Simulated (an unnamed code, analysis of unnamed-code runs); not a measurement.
# Migration in Ge3N4 (P6_3/m): Li_i hop between interstitial places, charge 0, part 5 of 7

How high is the barrier when Li changes place in Ge3N4 (P6_3/m)? The case: Li_i hop between interstitial places, charge 0, in a cell of 56 host atoms with 1 Li put in.

unnamed code; plane-wave PAW DFT, PBEsol; nudged elastic band between two relaxed defect structures; PAW set soft_1.

So far, barrier forward (eV): step 4 (nudged elastic band, charge 0) 0.0157.

### Step 7. Single point at the end point, PBEsol, denser k-mesh

The same for the end of the band.

This step: plane-wave PAW DFT, PBEsol; single point of a defect supercell on a structure of the PBEsol path; PAW set soft_1.

The input, q0_M1.end.mesh/input.yaml:

```yaml
crystal:
  lattice:
    - [8.05725114, -3.0e-08, 0.0]
    - [-4.02862554, 6.97778418, 0.0]
    - [0.0, 0.0, 12.33860571]
  atoms:
    - { symbol: Ge, position: [0.83178857, 0.24046045, 0.18650141] }
    - { symbol: Ge, position: [0.59232058, 0.83168248, 0.06169831] }
    - { symbol: Ge, position: [0.23820473, 0.40527702, 0.06124723] }
    - { symbol: Ge, position: [0.76333168, 0.59620127, 0.18676276] }
    - { symbol: Ge, position: [0.40870314, 0.16857754, 0.18678605] }
    - { symbol: Ge, position: [0.16899367, 0.76008431, 0.06182728] }
    - { symbol: "N", position: [0.66773188, 0.33624344, 0.19009534] }
    - { symbol: "N", position: [0.33330594, 0.66483674, 0.06311284] }
    - { symbol: "N", position: [0.66314355, 0.97660204, 0.18670511] }
    - { symbol: "N", position: [0.69900537, 0.67532807, 0.06244648] }
    - { symbol: "N", position: [0.97568893, 0.30502618, 0.062197] }
    - { symbol: "N", position: [0.0248639, 0.68908137, 0.18685403] }
    - { symbol: "N", position: [0.33208359, 0.02431491, 0.06249426] }
    - { symbol: "N", position: [0.30578915, 0.32839684, 0.18608539] }
    - { symbol: Ge, position: [0.83249015, 0.2434461, 0.43841055] }
    - { symbol: Ge, position: [0.59064831, 0.83248197, 0.31120162] }
    - { symbol: Ge, position: [0.23995652, 0.40435984, 0.31125705] }
    - { symbol: Ge, position: [0.75799027, 0.59380939, 0.43895232] }
    - { symbol: Ge, position: [0.40894228, 0.16658371, 0.4388164] }
    - { symbol: Ge, position: [0.16729768, 0.75724069, 0.311773] }
    - { symbol: "N", position: [0.66624718, 0.3358489, 0.43521604] }
    - { symbol: "N", position: [0.33291728, 0.66329582, 0.31598013] }
    - { symbol: "N", position: [0.68703512, 0.9756147, 0.43752024] }
    - { symbol: "N", position: [0.71864636, 0.69485706, 0.31235199] }
    - { symbol: "N", position: [0.9749366, 0.29389343, 0.31236337] }
    - { symbol: "N", position: [0.02465583, 0.71509275, 0.43785887] }
    - { symbol: "N", position: [0.32285847, 0.02375893, 0.31261191] }
    - { symbol: "N", position: [0.27264073, 0.29642922, 0.43772899] }
    - { symbol: Ge, position: [0.83114687, 0.24005523, 0.68855468] }
    - { symbol: Ge, position: [0.5914994, 0.83112979, 0.56354942] }
    - { symbol: Ge, position: [0.23646558, 0.4032426, 0.56336545] }
    - { symbol: Ge, position: [0.76168642, 0.59430112, 0.68927251] }
    - { symbol: Ge, position: [0.40795832, 0.16811798, 0.68861915] }
    - { symbol: Ge, position: [0.16787006, 0.75953155, 0.5637071] }
    - { symbol: "N", position: [0.66676749, 0.33494935, 0.68755829] }
    - { symbol: "N", position: [0.33218072, 0.66355469, 0.55925472] }
    - { symbol: "N", position: [0.66924421, 0.97554232, 0.68772457] }
    - { symbol: "N", position: [0.69199195, 0.66919548, 0.56443814] }
    - { symbol: "N", position: [0.9752478, 0.31359539, 0.56339914] }
    - { symbol: "N", position: [0.02437865, 0.6960834, 0.6881204] }
    - { symbol: "N", position: [0.33930955, 0.02297993, 0.56362072] }
    - { symbol: "N", position: [0.29962202, 0.32307124, 0.68774567] }
    - { symbol: Ge, position: [0.8317577, 0.23965408, 0.93749748] }
    - { symbol: Ge, position: [0.5923005, 0.83119236, 0.81273669] }
    - { symbol: Ge, position: [0.23742424, 0.40477501, 0.81243004] }
    - { symbol: Ge, position: [0.76262748, 0.59487812, 0.93790767] }
    - { symbol: Ge, position: [0.40788634, 0.16868292, 0.93759669] }
    - { symbol: Ge, position: [0.1683693, 0.76032525, 0.81284056] }
    - { symbol: "N", position: [0.66744723, 0.33516872, 0.93885344] }
    - { symbol: "N", position: [0.33265837, 0.66463206, 0.81100351] }
    - { symbol: "N", position: [0.66689017, 0.97568606, 0.93721181] }
    - { symbol: "N", position: [0.69582322, 0.67205234, 0.81358267] }
    - { symbol: "N", position: [0.97533046, 0.30723181, 0.812787] }
    - { symbol: "N", position: [0.02484908, 0.69323223, 0.93754258] }
    - { symbol: "N", position: [0.33377901, 0.02412273, 0.81310162] }
    - { symbol: "N", position: [0.3036028, 0.32720778, 0.93683422] }
    - { symbol: Li, position: [0.99544502, 0.99645909, 0.38685085] }
basis:
  ecutwfc: 420
  xc_grid: 2
hamiltonian:
  xc: pbesol
  pseudopotentials: { kind: paw, paw: { folder: soft_1 }, xc_functional: pbe }
kpoints:
  mp_grid: { grid: [2, 2, 2], shift: [0.5, 0.5, 0.5] }
magnetization:
  spin_polarized: true
  initial_magnetization: 1
  spin_locking: { lock_magnetization: hard }
scf:
  occupations: { method: fixed }
  max_iter: 120
output:
  forces: true
  eigenvalues: true
checkpoint:
  write: "../q0_M1.end.mesh.run"
  compress: false
  write_wavefunctions: false
  write_every: 100000
```

On the command line:

```bash
$ dft run input.yaml --threads 4 --pin off --max-ram 8478MiB --backend cpu --events-out ev --progress --plain --runs-dir out
```

Numbers of over 12 decimals in the logs are rounded to 6 here.

Log:

```text
Engine: dft, x86_64-unknown-linux-gnu
Pseudopotentials: kind: paw
Pseudopotential: Ge, paw, valence charge 14, recommended cutoff 420 eV (normal), soft_1/Ge.paw
Pseudopotential: N, paw, valence charge 5, recommended cutoff 420 eV (normal), soft_1/N.paw
Pseudopotential: Li, paw, valence charge 3, recommended cutoff 420 eV (normal), soft_1/Li.paw
Functional definition: PBEsol
  exchange = pbesol_x
  correlation = pbesol_c
Crystal: 57 atoms, lattice volume = 693.698 Å³
Basis set: ecut = 420 eV, 13655 PW (Γ), exchange–correlation on 108×108×180 points (8 copies of the dense FFT grid, shifted against one another)
Bands: 307, of which v1, the nominal top of the filled ones, is band 250 counted from 1 (249 counted from 0)
Symmetry: 1 space group operations
Space group: P1 (ITA 1), of the structure as read, at distance tolerance 8.9e-5 Å
Magnetic group: BNS 1.1 (UNI 1), of the structure as read, at distance tolerance 8.9e-5 Å
k-points: 4 of 8 (time reversal used)
Non-local potential: Ge, projectors of the file, l = 0: 2, l = 1: 2, l = 2: 3, l = 3: 1
[...]
SCF iter   4: F=—  HF=-114406.122036 eV  |F-HF|=—  |Δ(HF+E_count)|=   3.32e-1  Δρ=1.26e-3 (↑1.19e-3 ↓1.26e-3)  dr2=5.12e-2  dr2_m=1.00e-4  M=1.000 μB ∫|m|=1.063 μB  β_m=0.65  ethr=3.91e-4  ⟨swp⟩=2.0  Hψ=2876  notcnv=0  defer=432
SCF iter   5: F=—  HF=-114406.129623 eV  |F-HF|=—  |Δ(HF+E_count)|=   7.59e-3  Δρ=7.41e-4 (↑7.08e-4 ↓7.41e-4)  dr2=1.28e-2  dr2_m=2.79e-5  M=1.000 μB ∫|m|=1.064 μB  β_m=0.83  ethr=1.03e-5  ⟨swp⟩=3.0  Hψ=4075  notcnv=0  defer=444
SCF iter   6: F=—  HF=-114406.140902 eV  |F-HF|=—  |Δ(HF+E_count)|=   1.13e-2  Δρ=3.00e-4 (↑3.00e-4 ↓2.89e-4)  dr2=3.01e-3  dr2_m=1.72e-6  M=1.000 μB ∫|m|=1.065 μB  β_m=0.76  ethr=2.57e-6  ⟨swp⟩=2.0  Hψ=3956  notcnv=0  defer=444
SCF iter   7: F=—  HF=-114406.141295 eV  |F-HF|=—  |Δ(HF+E_count)|=   3.93e-4  Δρ=1.24e-4 (↑1.24e-4 ↓1.19e-4)  dr2=5.67e-4  dr2_m=6.42e-7  M=1.000 μB ∫|m|=1.065 μB  β_m=0.70  ethr=6.04e-7  ⟨swp⟩=3.0  Hψ=4913  notcnv=0  defer=442
SCF iter   8: F=—  HF=-114406.141507 eV  |F-HF|=—  |Δ(HF+E_count)|=   2.13e-4  Δρ=3.95e-5 (↑3.89e-5 ↓3.95e-5)  dr2=7.73e-5  dr2_m=9.71e-8  M=1.000 μB ∫|m|=1.065 μB  β_m=0.85  ethr=1.14e-7  ⟨swp⟩=2.9  Hψ=4719  notcnv=0  defer=398
Error: SIGTERM received: cancelled by the caller after 8 completed SCF iterations
```

Run time: 60 s. Hardware: 4 threads of Intel Xeon Platinum 8259CL at 2.50GHz (Skylake/Cascade Lake), shared host; peak memory 4.3 GiB.

Residual by cycle:

cycle, log10 residual and a bar from the least value:
```
        1        1.9 ##############################
        2        1.3 ###########################
        3        0.3 ######################
        4       -1.3 ##############
        5       -1.9 ###########
        6       -2.5 ########
        7       -3.2 ####
        8       -4.1
```

The run was cut off at its time limit.

After 8 cycles the residual stands at 7.7e-5.

The program's message: “Error: SIGTERM received: cancelled by the caller after 8 completed SCF iterations”

### Step 8. Single point at the start point, HSE06

A whole band with exact exchange would cost too much, so three single points on the path found stand in. The start is shown; top and end are run alike.

This step: plane-wave PAW DFT, HSE06; single point of a defect supercell on a structure of the PBEsol path; PAW set soft_1.

The input, q0_M1.start.hse06/input.yaml:

```yaml
crystal:
  lattice:
    - [8.05725114, -3.0e-08, 0.0]
    - [-4.02862554, 6.97778418, 0.0]
    - [0.0, 0.0, 12.33860571]
  atoms:
    - { symbol: Ge, position: [0.83093589, 0.23987632, 0.18618583] }
    - { symbol: Ge, position: [0.59242399, 0.83123041, 0.06225862] }
    - { symbol: Ge, position: [0.23752257, 0.40490556, 0.06208769] }
    - { symbol: Ge, position: [0.76202822, 0.59461975, 0.18644103] }
    - { symbol: Ge, position: [0.40791132, 0.16800421, 0.18653263] }
    - { symbol: Ge, position: [0.16849698, 0.76026616, 0.06245541] }
    - { symbol: "N", position: [0.66681257, 0.33507654, 0.18741012] }
    - { symbol: "N", position: [0.33282587, 0.66466287, 0.06391766] }
    - { symbol: "N", position: [0.66886557, 0.97546208, 0.18718312] }
    - { symbol: "N", position: [0.69635279, 0.672459, 0.06198035] }
    - { symbol: "N", position: [0.97533442, 0.30699176, 0.0618962] }
    - { symbol: "N", position: [0.02465589, 0.69574604, 0.18731498] }
    - { symbol: "N", position: [0.33362668, 0.02408518, 0.06201121] }
    - { symbol: "N", position: [0.30010575, 0.32347363, 0.18667605] }
    - { symbol: Ge, position: [0.83241739, 0.24333281, 0.43608113] }
    - { symbol: Ge, position: [0.59163616, 0.83128229, 0.31157396] }
    - { symbol: Ge, position: [0.2359969, 0.40333822, 0.31083539] }
    - { symbol: Ge, position: [0.7581816, 0.59469658, 0.43707699] }
    - { symbol: Ge, position: [0.40864429, 0.16690618, 0.43615673] }
    - { symbol: Ge, position: [0.16789948, 0.75922251, 0.3117656] }
    - { symbol: "N", position: [0.66619035, 0.33628548, 0.4405545] }
    - { symbol: "N", position: [0.33245068, 0.6637153, 0.31548186] }
    - { symbol: "N", position: [0.68308204, 0.97596354, 0.437452] }
    - { symbol: "N", position: [0.69212168, 0.66924879, 0.31130885] }
    - { symbol: "N", position: [0.97497672, 0.31304957, 0.31104609] }
    - { symbol: "N", position: [0.0243409, 0.70949464, 0.4376168] }
    - { symbol: "N", position: [0.33874668, 0.02293681, 0.31163697] }
    - { symbol: "N", position: [0.27377954, 0.29780976, 0.43613746] }
    - { symbol: Ge, position: [0.83214223, 0.24064639, 0.68800453] }
    - { symbol: Ge, position: [0.59083657, 0.83284848, 0.56368303] }
    - { symbol: Ge, position: [0.24159753, 0.40510171, 0.56271301] }
    - { symbol: Ge, position: [0.76426071, 0.59681535, 0.6889194] }
    - { symbol: Ge, position: [0.40864373, 0.16870787, 0.68817239] }
    - { symbol: Ge, position: [0.16738051, 0.75674966, 0.56356844] }
    - { symbol: "N", position: [0.66782625, 0.33644425, 0.68428543] }
    - { symbol: "N", position: [0.3334473, 0.66346646, 0.55920787] }
    - { symbol: "N", position: [0.6611853, 0.97698106, 0.68818828] }
    - { symbol: "N", position: [0.72715585, 0.7031612, 0.56368855] }
    - { symbol: "N", position: [0.97547893, 0.28942492, 0.56207605] }
    - { symbol: "N", position: [0.02520905, 0.68668443, 0.68871023] }
    - { symbol: "N", position: [0.31789071, 0.02387585, 0.56235965] }
    - { symbol: "N", position: [0.30817736, 0.33079141, 0.68835589] }
    - { symbol: Ge, position: [0.83173044, 0.23961597, 0.93727679] }
    - { symbol: Ge, position: [0.59230662, 0.83193335, 0.81325993] }
    - { symbol: Ge, position: [0.23820432, 0.40531544, 0.81329048] }
    - { symbol: Ge, position: [0.76271032, 0.59500233, 0.93765199] }
    - { symbol: Ge, position: [0.40779046, 0.16866276, 0.93750854] }
    - { symbol: Ge, position: [0.16929613, 0.76003712, 0.8135496] }
    - { symbol: "N", position: [0.66739293, 0.33522977, 0.93578087] }
    - { symbol: "N", position: [0.33341248, 0.66483629, 0.81236289] }
    - { symbol: "N", position: [0.66644206, 0.97583818, 0.93777013] }
    - { symbol: "N", position: [0.70010781, 0.6764856, 0.81311111] }
    - { symbol: "N", position: [0.97553771, 0.30400099, 0.81240111] }
    - { symbol: "N", position: [0.02489029, 0.69289687, 0.9378282] }
    - { symbol: "N", position: [0.33124529, 0.02450988, 0.81254972] }
    - { symbol: "N", position: [0.30391125, 0.32748469, 0.93774073] }
    - { symbol: Li, position: [0.99748929, 1.00001438, 0.50007712] }
basis:
  ecutwfc: 420
  xc_grid: 2
hamiltonian:
  xc: hse06
  pseudopotentials: { kind: paw, paw: { folder: soft_1 } }
kpoints:
  mp_grid: { grid: [1, 1, 1], shift: [0.25, 0.25, 0.25] }
magnetization:
  spin_polarized: true
  initial_magnetization: 1
  spin_locking: { lock_magnetization: hard }
scf:
  occupations: { method: fixed }
  max_iter: 120
output:
  forces: true
  eigenvalues: true
checkpoint:
  write: "../q0_M1.start.hse06.run"
  compress: false
  write_wavefunctions: false
  write_every: 100000
```

Log:

```text
[... repeated set-up lines and file paths are left out, and long positions are rounded to six places ...]
Warning: kpoints.mp_grid.shift: disabling space-group detection — at a shift other than 0 and half a step a hybrid functional's run that is held to the crystal's symmetry can end above its lowest state, and by default nothing tells of it, so the full k-mesh [...]
exact exchange: scf.exx.singularity resolves to wigner_seitz, which cuts the screened interaction at the faces of the exchange supercell's Wigner-Seitz cell, so that each pair interacts once, at the shortest of its separations (the periodic images that this [...]
Engine: dft, x86_64-unknown-linux-gnu
Pseudopotentials: kind: paw
Pseudopotential: Ge, paw, valence charge 14, recommended cutoff 420 eV (normal), soft_1/Ge.paw
Pseudopotential: N, paw, valence charge 5, recommended cutoff 420 eV (normal), soft_1/N.paw
Pseudopotential: Li, paw, valence charge 3, recommended cutoff 420 eV (normal), soft_1/Li.paw
Functional definition: HSE06
  parameter a = 0.25
  parameter omega = 0.11/bohr
[...]
preconditioner: auto → none  [insulator: Δε(μ)=0.572 eV  Ē_g=21.596 eV  n_scr=196 (ndim 8)  ℏωp=31.4 eV  f_vac=0.039]
iter 2 solved again at ethr=1.96e-3 eV; its pass at ethr=2.03e-2 eV (dr2=9.80e0 eV) is discarded
SCF iter   2: F=—  HF=-115573.138055 eV  |F-HF|=—  |Δ(HF+E_count)|=    2.72e1  Δρ=2.60e-2 (↑2.43e-2 ↓2.60e-2)  dr2=9.71e0  dr2_m=1.39e-2  M=1.000 μB ∫|m|=1.050 μB  β_m=0.35  ethr=1.96e-3  ⟨swp⟩=3.0  Hψ=2842  notcnv=0
SCF iter   3: F=—  HF=-115571.856688 eV  |F-HF|=—  |Δ(HF+E_count)|=    1.28e0  Δρ=1.42e-2 (↑1.33e-2 ↓1.42e-2)  dr2=2.18e0  dr2_m=6.61e-3  M=1.000 μB ∫|m|=1.058 μB  β_m=0.54  ethr=1.95e-3  ⟨swp⟩=3.0  Hψ=1388  notcnv=0
SCF iter   4: F=—  HF=-115572.809380 eV  |F-HF|=—  |Δ(HF+E_count)|=   9.53e-1  Δρ=7.40e-3 (↑7.40e-3 ↓5.73e-3)  dr2=5.89e0  dr2_m=1.45e-2  M=1.000 μB ∫|m|=1.085 μB  β_m=0.39  ethr=4.36e-4  ⟨swp⟩=5.5  Hψ=1610  notcnv=0  defer=1
SCF iter   5: F=—  HF=-115571.877897 eV  |F-HF|=—  |Δ(HF+E_count)|=   9.31e-1  Δρ=1.19e-3 (↑1.19e-3 ↓9.56e-4)  dr2=8.59e-2  dr2_m=6.75e-4  M=1.000 μB ∫|m|=1.079 μB  β_m=0.39  ethr=4.36e-4  ⟨swp⟩=3.0  Hψ=1501  notcnv=0
Error: SIGTERM received: cancelled by the caller after 5 completed SCF iterations
```

Elapsed: 34 s, on 4 threads; peak memory 2.4 GiB.

Residual by cycle:

cycle, log10 residual and a bar from the least value:
```
        1        2.0 ##############################
        2        1.0 ####################
        3        0.3 ##############
        4        0.8 ##################
        5       -1.1
```

The run was cut off at its time limit.

After 5 cycles the residual stands at 0.086.

The program's message: “Error: SIGTERM received: cancelled by the caller after 5 completed SCF iterations”

(Part 5 of 7 ends here.)

[Logs are printed without paths, hosts, clocks, repeated set-up lines and the standing remarks that a program may print on its own settings, such as how far it seeks lower states.]

[Hosts, paths, dates, database ids (printed as entryN), source tags and the programs' standing remarks are cut or masked in the printed files.]
